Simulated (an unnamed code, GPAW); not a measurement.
# Polarisability and absorbance of two-dimensional Te2Pt

Aim: how much light one layer of Te2Pt absorbs, and at which energies. The cell is first relaxed with the unnamed code.

Main program and level: GPAW 26.7.0; DFT, RPBE, plane-wave PAW (GPAW data sets), scalar-relativistic, RPA, optical limit.

## (1) The structure

The cell holds 3 atoms: 1 Pt and 2 Te. Its edges and angles: a = 4.010 Å, b = 4.010 Å, c = 29.001 Å, α = 90.0°, β = 90.0°, γ = 120.0°. It derives from Te2Pt. One layer cut from layered Te2Pt. Vacuum lies along c. The height across the vacuum is the one that the program set for its solve, not the one typed.

## (2) Relaxation

Spectra hang on bond lengths, so the cell is first brought to its minimum.

This step: DFT, RPBE, plane-wave PAW, default files, scalar-relativistic, relaxation (unnamed code).

File input.yaml:

```yaml
crystal:
  lattice:
    - [4.01, 0.0, 0.0]
    - [-2.005, 3.47276187, 0.0]
    - [0.0, 0.0, 18.6005]
  atoms:
    - { symbol: Pt, position: [0.33333333, 0.66666667, 0.5] }
    - { symbol: Te, position: [0.0, 0.0, 0.56990403] }
    - { symbol: Te, position: [0.66666667, 0.33333333, 0.43009597] }
  periodic: [true, true, false]
kpoints:
  mp_grid: { grid: [7, 7, 1] }
scf:
  occupations: { method: fermi_dirac, width: 0.05 }
hamiltonian:
  xc: rpbe
output:
  forces: true
  stress: true
relax:
  f_tol: 0.02
  max_steps: 50
  cell: {}
```

Command:

```bash
dft run input.yaml --threads 1 --pin off --max-ram 4096MiB --backend cpu --events-out ev --progress --plain --runs-dir out
```

Numbers of over 12 decimals in the logs are rounded to 6 here.

Output:

```text
Warning: crystal.periodic: the lattice vector that does not repeat stood 0.000° off the slab's normal, 18.601 Å along it as the deck builds it. The run solves the slab on a vector along the normal, 29.001 Å long, with every atom where it was (on the deck's vector they left 16.00 Å outside them, and the widest stretch free of ions among them is 1.30 Å). A fractional position that the run reports is one of the run's ce [...]
crystal.periodic: the lattice vector that does not repeat stood 0.000° off the slab's normal, 18.601 Å along it as the deck builds it. The run solves the slab on a vector along the normal, 29.001 Å long, with every atom where it was (on the deck's vector they left 16.00 Å outside them, and the widest stretch free of ions among them is 1.30 Å). A fractional position that the run reports is one of the run's cell, which [...]
Engine: dft, aarch64-unknown-linux-gnu
Pseudopotentials: kind: paw
Pseudopotential: Pt, paw, valence charge 18, recommended cutoff 420 eV (normal), Pt.paw
Pseudopotential: Te, paw, valence charge 16, recommended cutoff 420 eV (normal), Te.paw
Functional definition: RPBE
  parameter kappa = 0.804
  parameter beta = 0.066725
  exchange = rpbe_x(kappa = kappa, mu = beta*pi^2/3)
  correlation = pbe_c(beta = beta)
Crystal: 3 atoms, lattice volume = 403.861 Å³
Basis set: ecut = 420 eV, 7909 PW (Γ), exchange–correlation on 54×54×400 points (8 copies of the dense FFT grid, shifted against one another)
Bands: 30, of which v1, the nominal top of the filled ones, is band 25 counted from 1 (24 counted from 0)
Symmetry: 12 space group operations
Space group: P-3m1 (ITA 164), of the structure as read, at distance tolerance 7.4e-5 Å
k-points: 8 of 49
Non-local potential: Pt, projectors of the file, l = 0: 3, l = 1: 2, l = 2: 2, l = 3: 1
Non-local potential: Te, projectors of the file, l = 0: 2, l = 1: 2, l = 2: 2, l = 3: 2
PAW form: soft (Blöchl's): semilocal exchange-correlation on the pseudo side does not see the compensation charge
PAW frozen core: Pt, regenerated for the run's functional, and the local potential with it (the file was generated under x = pbe(κ = 0.804, μ = 0.219515), c = pbe(β = 0.066725))
PAW frozen core: Te, regenerated for the run's functional, and the local potential with it (the file was generated under x = pbe(κ = 0.804, μ = 0.219515), c = pbe(β = 0.066725))
PAW one-centre angular grid: Pt, 590 points (default); XC on 64 Gauss nodes
PAW one-centre angular grid: Te, 590 points (default); XC on 64 Gauss nodes
Initial density: superposition of atomic densities (neutral atoms: chi_scale 0, normalization atom), corrected by the library's trained network
Initial wavefunctions: pseudopotential atomic-orbital guess
Functional: x = rpbe, c = pbe(β = 0.066725)
SCF iter   1: F=—  HF=-26515.510464 eV  |F-HF|=—  |Δ(HF+E_count)|=         —  Δρ=1.21e-3  dr2=5.92e-3  ethr=1.77e-3  ⟨swp⟩=15.1  Hψ=1721  notcnv=0
preconditioner: auto → Resta (q_TF=auto, 1.926 Å⁻¹)  ε∞=2.0  [insulator: Δε(μ)=1.088 eV  Ē_g=8.588 eV  σ=0.050 eV  W_gap=1.00  n_scr=58 (ndim 8)  ℏωp=8.7 eV  f_vac=0.772  D(μ)=0.00/eV (n_scr^D=0)  ε∞_Penn≈2.0  vacuum switching on, ρ_ref=5.3e-3 e/Å³]
SCF iter   2: F=—  HF=-26515.508153 eV  |F-HF|=—  |Δ(HF+E_count)|=   2.31e-3  Δρ=5.56e-4  dr2=1.48e-3  ethr=1.18e-5  ⟨swp⟩=4.4  Hψ=736  notcnv=0  defer=1
SCF iter   3: F=—  HF=-26515.508740 eV  |F-HF|=—  |Δ(HF+E_count)|=   5.87e-4  Δρ=4.25e-4  dr2=9.20e-4  ethr=2.97e-6  ⟨swp⟩=3.2  Hψ=440  notcnv=0  defer=1
SCF iter   4: F=—  HF=-26515.508847 eV  |F-HF|=—  |Δ(HF+E_count)|=   1.07e-4  Δρ=1.13e-4  dr2=5.80e-5  ethr=1.84e-6  ⟨swp⟩=2.9  Hψ=390  notcnv=0  defer=1
SCF iter   5: F=—  HF=-26515.508863 eV  |F-HF|=—  |Δ(HF+E_count)|=   1.62e-5  Δρ=2.80e-5  dr2=3.63e-6  ethr=1.16e-7  ⟨swp⟩=3.0  Hψ=460  notcnv=0  defer=1
SCF iter   6: F=—  HF=-26515.508869 eV  |F-HF|=—  |Δ(HF+E_count)|=   6.38e-6  Δρ=6.52e-6  dr2=2.89e-7  ethr=7.27e-9  ⟨swp⟩=3.5  Hψ=532  notcnv=0  defer=1
SCF iter   7: F=-26515.508870 eV  HF=-26515.508870 eV  |F-HF|=1.15e-8  |Δ(HF+E_count)|=   2.61e-7  Δρ=9.38e-7  dr2=4.35e-9  ethr=2.00e-10  ⟨swp⟩=7.2  Hψ=1096  notcnv=0
SCF 1 converged in 7 iterations: F = -26515.508870 eV  dr2 = 4.35e-9
  greatest PAW one-centre occupation: 1.000 electrons in one spin orbital (limit 2), on the Pt atom at site 0 (counted from 0), in its partial waves of l = 0
relax step   1: F+E_penalty+E_count = -26515.50886960 eV  Δ(F+E_penalty+E_count) = +0.000e0 eV  max|allowed force component| = 1.300e0 eV/Å  Δτ_max = 0.0000 Å  P = +4.232 N/m  Ω = 403.861 Å³  fix = [c, alpha, beta]  reactions: c +0.000 N/m  (7 SCF iters, dr2 threshold 1.00e-7 eV, accepted)
Crystal: 3 atoms, lattice volume = 410.113 Å³
Basis set: ecut = 420 eV, 8065 PW (Γ), exchange–correlation on 54×54×400 points (8 copies of the dense FFT grid, shifted against one another)
Initial density: handed on by an earlier stage of this run
Initial wavefunctions: those handed on with the density
iter 1 solved again at ethr=1.34e-4 eV; its pass at ethr=3.10e-3 eV (dr2=6.70e-2 eV) is discarded
SCF iter   1: F=—  HF=-26515.578375 eV  |F-HF|=—  |Δ(HF+E_count)|=         —  Δρ=4.64e-3  dr2=6.92e-2  ethr=1.34e-4  ⟨swp⟩=2.4  Hψ=1768  notcnv=0
preconditioner: auto → Resta (q_TF=auto, 1.921 Å⁻¹)  ε∞=2.2  [insulator: Δε(μ)=0.626 eV  Ē_g=7.907 eV  σ=0.050 eV  W_gap=1.00  n_scr=58 (ndim 8)  ℏωp=8.6 eV  f_vac=0.758  D(μ)=0.01/eV (n_scr^D=0)  ε∞_Penn≈2.2  vacuum switching on, ρ_ref=4.5e-3 e/Å³]
SCF iter   2: F=—  HF=-26515.574305 eV  |F-HF|=—  |Δ(HF+E_count)|=   4.07e-3  Δρ=2.87e-3  dr2=2.87e-2  ethr=1.34e-4  ⟨swp⟩=4.2  Hψ=547  notcnv=0
SCF iter   3: F=—  HF=-26515.576100 eV  |F-HF|=—  |Δ(HF+E_count)|=   1.80e-3  Δρ=1.88e-3  dr2=2.18e-2  ethr=5.73e-5  ⟨swp⟩=2.8  Hψ=353  notcnv=0
SCF iter   4: F=—  HF=-26515.573927 eV  |F-HF|=—  |Δ(HF+E_count)|=   2.17e-3  Δρ=4.18e-4  dr2=5.97e-4  ethr=4.36e-5  ⟨swp⟩=2.9  Hψ=430  notcnv=0
SCF iter   5: F=—  HF=-26515.574054 eV  |F-HF|=—  |Δ(HF+E_count)|=   1.26e-4  Δρ=1.13e-4  dr2=4.66e-5  ethr=1.19e-6  ⟨swp⟩=3.1  Hψ=389  notcnv=0
SCF iter   6: F=—  HF=-26515.574046 eV  |F-HF|=—  |Δ(HF+E_count)|=   7.40e-6  Δρ=2.66e-5  dr2=3.15e-6  ethr=9.32e-8  ⟨swp⟩=3.1  Hψ=442  notcnv=0
SCF iter   7: F=-26515.574049 eV  HF=-26515.574049 eV  |F-HF|=8.23e-8  |Δ(HF+E_count)|=   2.79e-6  Δρ=6.27e-6  dr2=1.67e-7  ethr=6.00e-10  ⟨swp⟩=5.8  Hψ=1308  notcnv=0
SCF 2 converged in 7 iterations: F = -26515.574049 eV  dr2 = 1.67e-7
relax step   2: F+E_penalty+E_count = -26515.57404900 eV  Δ(F+E_penalty+E_count) = -6.518e-2 eV  max|allowed force component| = 8.717e-1 eV/Å  Δτ_max = 0.1950 Å  P = -1.613 N/m  Ω = 410.113 Å³  energy of the carried Pulay correction = -3.007e-4 eV  fix = [c, alpha, beta]  reactions: c -0.000 N/m  (7 SCF iters, dr2 threshold 3.00e-7 eV, accepted)
Crystal: 3 atoms, lattice volume = 413.040 Å³
Basis set: ecut = 420 eV, 8089 PW (Γ), exchange–correlation on 54×54×400 points (8 copies of the dense FFT grid, shifted against one another)
iter 1 solved again at ethr=2.93e-5 eV; its pass at ethr=3.10e-3 eV (dr2=1.46e-2 eV) is discarded
SCF iter   1: F=—  HF=-26515.662299 eV  |F-HF|=—  |Δ(HF+E_count)|=         —  Δρ=2.18e-3  dr2=1.19e-2  ethr=2.93e-5  ⟨swp⟩=3.0  Hψ=1558  notcnv=0
preconditioner: auto → Resta (q_TF=auto, 1.919 Å⁻¹)  ε∞=2.1  [insulator: Δε(μ)=0.884 eV  Ē_g=8.069 eV  σ=0.050 eV  W_gap=1.00  n_scr=58 (ndim 8)  ℏωp=8.6 eV  f_vac=0.767  D(μ)=0.00/eV (n_scr^D=0)  ε∞_Penn≈2.1  vacuum switching on, ρ_ref=4.7e-3 e/Å³]
SCF iter   2: F=—  HF=-26515.660598 eV  |F-HF|=—  |Δ(HF+E_count)|=   1.70e-3  Δρ=1.15e-3  dr2=2.46e-3  ethr=2.38e-5  ⟨swp⟩=2.8  Hψ=338  notcnv=0
SCF iter   3: F=—  HF=-26515.660986 eV  |F-HF|=—  |Δ(HF+E_count)|=   3.88e-4  Δρ=5.35e-4  dr2=2.38e-3  ethr=4.92e-6  ⟨swp⟩=3.5  Hψ=454  notcnv=0
SCF iter   4: F=—  HF=-26515.660668 eV  |F-HF|=—  |Δ(HF+E_count)|=   3.18e-4  Δρ=2.00e-4  dr2=2.49e-4  ethr=4.77e-6  ⟨swp⟩=2.6  Hψ=336  notcnv=0
SCF iter   5: F=—  HF=-26515.660629 eV  |F-HF|=—  |Δ(HF+E_count)|=   3.98e-5  Δρ=4.44e-5  dr2=6.31e-6  ethr=4.98e-7  ⟨swp⟩=3.0  Hψ=392  notcnv=0
SCF iter   6: F=—  HF=-26515.660632 eV  |F-HF|=—  |Δ(HF+E_count)|=   3.61e-6  Δρ=1.61e-5  dr2=1.66e-6  ethr=1.26e-8  ⟨swp⟩=3.4  Hψ=436  notcnv=0
SCF iter   7: F=-26515.660633 eV  HF=-26515.660633 eV  |F-HF|=1.71e-8  |Δ(HF+E_count)|=   4.76e-7  Δρ=3.22e-6  dr2=6.42e-8  ethr=6.00e-10  ⟨swp⟩=5.2  Hψ=1232  notcnv=0
SCF 3 converged in 7 iterations: F = -26515.660633 eV  dr2 = 6.42e-8
relax step   3: F+E_penalty+E_count = -26515.66063266 eV  Δ(F+E_penalty+E_count) = -8.658e-2 eV  max|allowed force component| = 1.167e-1 eV/Å  Δτ_max = 0.0917 Å  P = -0.222 N/m  Ω = 413.040 Å³  energy of the carried Pulay correction = -4.400e-4 eV  fix = [c, alpha, beta]  reactions: c -0.000 N/m  (7 SCF iters, dr2 threshold 3.00e-7 eV, accepted)
[...]
relax step   4: F+E_penalty+E_count = -26515.66200821 eV  Δ(F+E_penalty+E_count) = -1.376e-3 eV  max|allowed force component| = 1.208e-2 eV/Å  Δτ_max = 0.0140 Å  P = +0.032 N/m  Ω = 413.443 Å³  energy of the carried Pulay correction = -4.591e-4 eV  fix = [c, alpha, beta]  reactions: c +0.000 N/m  (5 SCF iters, dr2 threshold 3.00e-7 eV, accepted)
Basis set: ecut = 420 eV, 8113 PW (Γ), exchange–correlation on 60×60×400 points (8 copies of the dense FFT grid, shifted against one another)
Initial wavefunctions: pseudopotential atomic-orbital guess (no wavefunctions were taken with the density)
iter 1 solved again at ethr=2.50e-6 eV; its pass at ethr=3.10e-3 eV (dr2=1.25e-3 eV) is discarded
SCF iter   1: F=—  HF=-26515.659196 eV  |F-HF|=—  |Δ(HF+E_count)|=         —  Δρ=9.44e-5  dr2=1.52e-6  ethr=2.50e-6  ⟨swp⟩=5.0  Hψ=2332  notcnv=0
eigensolver tolerance schedule: the retry pair's looser diagonalisation over-reported the residual by 819.65 of it (diagonalisation noise at 1.95 of the residual, at the tolerance the schedule requests for it); recorded, not acted on — ethr = c·dr2/N_el stays at c = 1.0e-1
preconditioner: auto → Resta (q_TF=auto, 1.919 Å⁻¹)  ε∞=2.1  [insulator: Δε(μ)=0.940 eV  Ē_g=8.125 eV  σ=0.050 eV  W_gap=1.00  n_scr=58 (ndim 8)  ℏωp=8.6 eV  f_vac=0.767  D(μ)=0.00/eV (n_scr^D=0)  ε∞_Penn≈2.1  vacuum switching on, ρ_ref=4.8e-3 e/Å³]
SCF iter   2: F=—  HF=-26515.661394 eV  |F-HF|=—  |Δ(HF+E_count)|=   2.20e-3  Δρ=4.74e-5  dr2=6.10e-7  ethr=3.04e-9  ⟨swp⟩=5.4  Hψ=822  notcnv=0
SCF iter   3: F=—  HF=-26515.662181 eV  |F-HF|=—  |Δ(HF+E_count)|=   7.87e-4  Δρ=2.09e-5  dr2=4.50e-7  ethr=1.22e-9  ⟨swp⟩=3.4  Hψ=426  notcnv=0
SCF iter   4: F=—  HF=-26515.662373 eV  |F-HF|=—  |Δ(HF+E_count)|=   1.92e-4  Δρ=8.12e-6  dr2=3.35e-8  ethr=9.00e-10  ⟨swp⟩=3.4  Hψ=377  notcnv=0
SCF iter   5: F=—  HF=-26515.662436 eV  |F-HF|=—  |Δ(HF+E_count)|=   6.32e-5  Δρ=1.54e-6  dr2=7.72e-9  ethr=6.69e-11  ⟨swp⟩=3.6  Hψ=403  notcnv=0
SCF iter   6: F=—  HF=-26515.662442 eV  |F-HF|=—  |Δ(HF+E_count)|=   5.65e-6  Δρ=3.30e-7  dr2=1.78e-9  ethr=1.54e-11  ⟨swp⟩=3.5  Hψ=383  notcnv=0
SCF iter   7: F=—  HF=-26515.662442 eV  |F-HF|=—  |Δ(HF+E_count)|=   3.22e-7  Δρ=1.13e-7  dr2=1.10e-10  ethr=3.57e-12  ⟨swp⟩=2.9  Hψ=359  notcnv=0
SCF iter   8: F=-26515.662442 eV  HF=-26515.662442 eV  |F-HF|=8.08e-9  |Δ(HF+E_count)|=   7.49e-9  Δρ=3.25e-8  dr2=1.46e-11  ethr=1.00e-12  ⟨swp⟩=8.1  Hψ=1613  notcnv=0
SCF 5 converged in 8 iterations: F = -26515.662442 eV  dr2 = 1.46e-11
relax step   5: F+E_penalty+E_count = -26515.66244195 eV  Δ(F+E_penalty+E_count) = -4.337e-4 eV  max|allowed force component| = 1.188e-2 eV/Å  Δτ_max = 0.0000 Å  P = +0.029 N/m  Ω = 413.443 Å³  fix = [c, alpha, beta]  reactions: c +0.000 N/m  stress off target by 2.91e-2 N/m on what of the cell is left free  SCF on the basis re-selected at this cell (its energy is not comparable with the rows above)  (8 SCF iters)
basis re-selected at this cell: Δ(F+E_penalty+E_count) = -4.337e-4 eV, ΔP = -0.003 N/m vs the last step (what re-selecting the basis moved, of the pressure what is left beyond the Pulay correction that the steps carried, after the strain that the cell walked since its last selection, with what the two solves' SCF thresholds leave and, on support functions, any second-order correction that the steps lacked; it is no measure of the basis error at this ecutwfc). The dense FFT grid was sized anew with the basis: this SCF ran on 30×30×200 points, the steps before it on 27×27×200, so part of this shift can come from that change (see relax.cell in the input reference). [rest of the remark cut]
SCF converged after 8 iterations
Free energy (F): -26515.662442 eV
Harris-Foulkes:  -26515.662442 eV  (|F-HF|=8.08e-9)
Internal energy: -26515.662425 eV  (E = F + TS)
E sigma→0 (E₀):  -26515.662434 eV
Entropy (-TS):   -0.000017 eV (-0.006 meV/atom)
Fermi energy:    -4.303571 eV
--- Per-component energies (eV) ---
  E_band       = -1588.183446
  E_kinetic    = 996.813714
  E_local      = -97355.550250  (includes V_loc(G=0)·N_el)
  E_nonlocal   = -424.492012
  E_hartree    = 48375.900350
  E_xc         = -510.317944
  E_vxc        = -509.756755  (∫ρ·V_xc dr)
  E_paw        = -18810.214713  (= ΣΔE_a)
  E_vpaw       = -1046.999706  (= ΣTr[D̂ρ^β])
  E_aug_tail   = -0.000126  (compensation charges beyond the density's cutoff)
  E_ewald      = 41212.313846
  E_core_change = -0.115290  (= ΣΔE_core)
  E_smearing   = -0.000017  (= −TS)
  E_closure    = -0.000000  (closes the sum)
  Σ components = -26515.662442   (vs F -26515.662442, Δ=0.00e0)
--- Forces (eV/Å), atoms counted from 1 ---
  atom   1  Pt     0.00000000     0.00000000     0.00000000
  atom   2  Te     0.00000000     0.00000000     0.01188006
  atom   3  Te    -0.00000000    -0.00000000    -0.01188006
  max |Σ_I F_I| component: 1.73e-18 eV/Å
--- 2D stress c σ (N/m, compression-positive) ---
        0.029116      -0.000000      -0.000000
       -0.000000       0.029116      -0.000000
       -0.000000      -0.000000       0.000000
  P = ½ c Tr σ = 0.0291 N/m
--- Relaxed structure (4 steps of the walk, 4 accepted, 1 SCFs on fresh bases) ---
  F+E_penalty+E_count = -26515.66244195 eV   max|allowed force component| = 1.188e-2 eV/Å   (the final SCF, on the basis selected at the relaxed cell)
  cell:  # Å, volume = 413.4426 Å³
    - [4.057288, 0, 0]
    - [-2.028644, 3.513714, 0]
    - [0, 0, 29.00099964006]
  atoms:
    - { symbol: Pt, position: [0.333333, 0.666667, 0.320687] }
    - { symbol: Te, position: [4.755306544864861e-19, 9.51061308972974e-19, 0.368599] }
    - { symbol: Te, position: [0.666667, 0.333333, 0.272775] }
```

Run time: 28 s. Hardware: 1 thread of Arm Neoverse V2, shared host; peak memory 0.56 GiB.

With the open boundary the program solves in a cell lengthened to 29.0 Å along the normal; volumes below are of that cell.

Relaxation path:

```
step  energy less that of the first step (eV)  largest force component (eV/Å)  volume (Å³)
   1                                   0.0000                          1.3004       403.86
   2                                  -0.0652                          0.8717       410.11
   3                                  -0.1518                          0.1167       413.04
   4                                  -0.1531                          0.0121       413.44
  5*                                  -0.1536                          0.0119       413.44
```

Relaxation steps marked * repeat the geometry before them on a plane-wave basis chosen anew for their cell, so energy and pressure can jump there.

Forces are held to the 12 operations that the run works with; a distortion that breaks them can't arise in this run.

```
cell as run  before  after  change
      a (Å)   4.010  4.057  +1.2 %
      b (Å)   4.010  4.057  +1.2 %
```

The atoms that moved most (Å, along periodic axes as changes of fractional coordinates times the final cell, across vacuum about the mean position):

```
atom     dx     dy      dz  length
 Te2  0.000  0.000   0.089   0.089
 Te3  0.000  0.000  -0.089   0.089
```

The relaxed structure:

```
Pt Te
1.0
     4.05729    0.00000    0.00000
    -2.02864    3.51371    0.00000
     0.00000    0.00000   29.00100
Pt Te
1 2
Direct
  0.33333 0.66667 0.32069
  0.00000 0.00000 0.36860
  0.66667 0.33333 0.27278
```

The relaxation ends with a largest force component of 0.012 eV/Å.

[end of part 1 of 2]

[Machine, clock and banner lines and Python warnings are left out of the logs.]

[Logs are printed without paths, hosts, clocks, repeated set-up lines and the standing remarks that a program may print on its own settings, such as how far it seeks lower states.]

[Hosts, paths, dates, database ids (printed as entryN), source tags and the programs' standing remarks are cut or masked in the printed files.]
